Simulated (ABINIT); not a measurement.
A series of runs on TiO2 (Rutile).

Symmetry: P4_2/mnm, No. 136, tetragonal system. The conventional cell has a = 4.592 Å, b = 4.592 Å, c = 2.957 Å, α = 90.00°, β = 90.00°, γ = 90.00°. Ti has 6 O at 1.95 to 1.98 Å nearest. Nearest to O lie 3 Ti at 1.95 to 1.98 Å. Farther neighbours and most contacts between anions are not listed.

```
Ti O
1.0
     4.59220    0.00000    0.00000
     0.00000    4.59220    0.00000
     0.00000    0.00000    2.95740
Ti O
2 4
Direct
  0.00000 0.00000 0.00000
  0.50000 0.50000 0.50000
  0.30496 0.30496 0.00000
  0.19504 0.80496 0.50000
  0.69504 0.69504 0.00000
  0.80496 0.19504 0.50000
```

The cell and positions come from the Crystallography Open Database and are kept as given unless a step says otherwise.

One G0W0 run on PBE (2×2×4 mesh, 157 bands, screening to 130.6 eV, Godby-Needs plasmon pole) corrected all points of the mesh. The rows give the lowest empty level at some of them and its correction, each set counted from its own valence top. Program: ABINIT 10.8.3.

| k point | PBE level (eV) | correction (eV) |
| --- | --- | --- |
| Γ | 1.917 | 1.371 |
| (0.500, 0.000, 0.500) | 1.953 | 1.269 |
| (0.000, 0.000, 0.250) | 2.272 | 1.341 |
| (0.500, 0.500, 0.250) | 2.73 | 1.461 |
| (0.000, 0.000, 0.500) | 3.007 | 1.387 |

Question: Fit the values against the PBE level by a straight line and predict the withheld point, (0.500, 0.500, 0.500) (PBE level = 2.633). How good is the prediction?

Least squares: the means are x = 2.376 and y = 1.366 eV; Σ(x − x̄)(y − ȳ) = 0.08828 and Σ(x − x̄)² = 0.9251, so the slope is 0.09543.

correction: 1.139 +0.0954 x eV, with an r.m.s. residual of 0.047 eV. It predicts 1.390 eV; the run gave 1.315 eV, a miss of −0.075 eV, 39 % of the range of the series. The form is too simple for this series.

A rigid shift has slope zero. Here the lowest empty band is stretched by 9.5 %, and over these points the correction spans 0.19 eV. The scatter about the line shows that the correction follows the character of each state, not its energy alone.

Limits: not at the basis limit; coarse k mesh.

Measured cost of this study's runs, whether or not they are used above (ABINIT, PBE, TiO2, 6 atoms, cutoff 38 Ha), all on 8 MPI ranks of Arm Neoverse V2, shared host:

| run | k-mesh | bands | screening cutoff | frequencies | wall time |
| --- | --- | --- | --- | --- | --- |
| SCF | 4×4×8 | – | – | – | 29 s |
| states at fixed density | 2×2×4 | 165 | – | – | 1.9 min |
| screening | 2×2×4 | 157 | 4.8 Ha | plasmon pole | 29 s |
| G0W0 self-energy | 2×2×4 | 157 | 4.8 Ha | plasmon pole | 70 s |

Each time is that of one step. Some steps read the files of earlier runs, which need not all be listed here.

[Paths, hosts, dates, memory and timing lines, banners, echoed tables and standing remarks are left out of the program output.]

[Logs are printed without paths, hosts, clocks, repeated set-up lines and the standing remarks that a program may print on its own settings, such as how far it seeks lower states.]

[Runs of the session that timed out or met a known fault of the program may be left out.]

[Hosts, paths, dates, database ids (printed as entryN), source tags and the programs' standing remarks are cut or masked in the printed files.]

[G0W0 gaps are taken among the corrected bands and points alone; a level outside them can change the order at an edge.]

[Where the unnamed code stands beside ABINIT at settings called matched, ABINIT's density can come from a denser mesh and the files from another edition; pairs whose starting gaps differed by over 0.03 eV were left out, so agreement reads better than it is.]
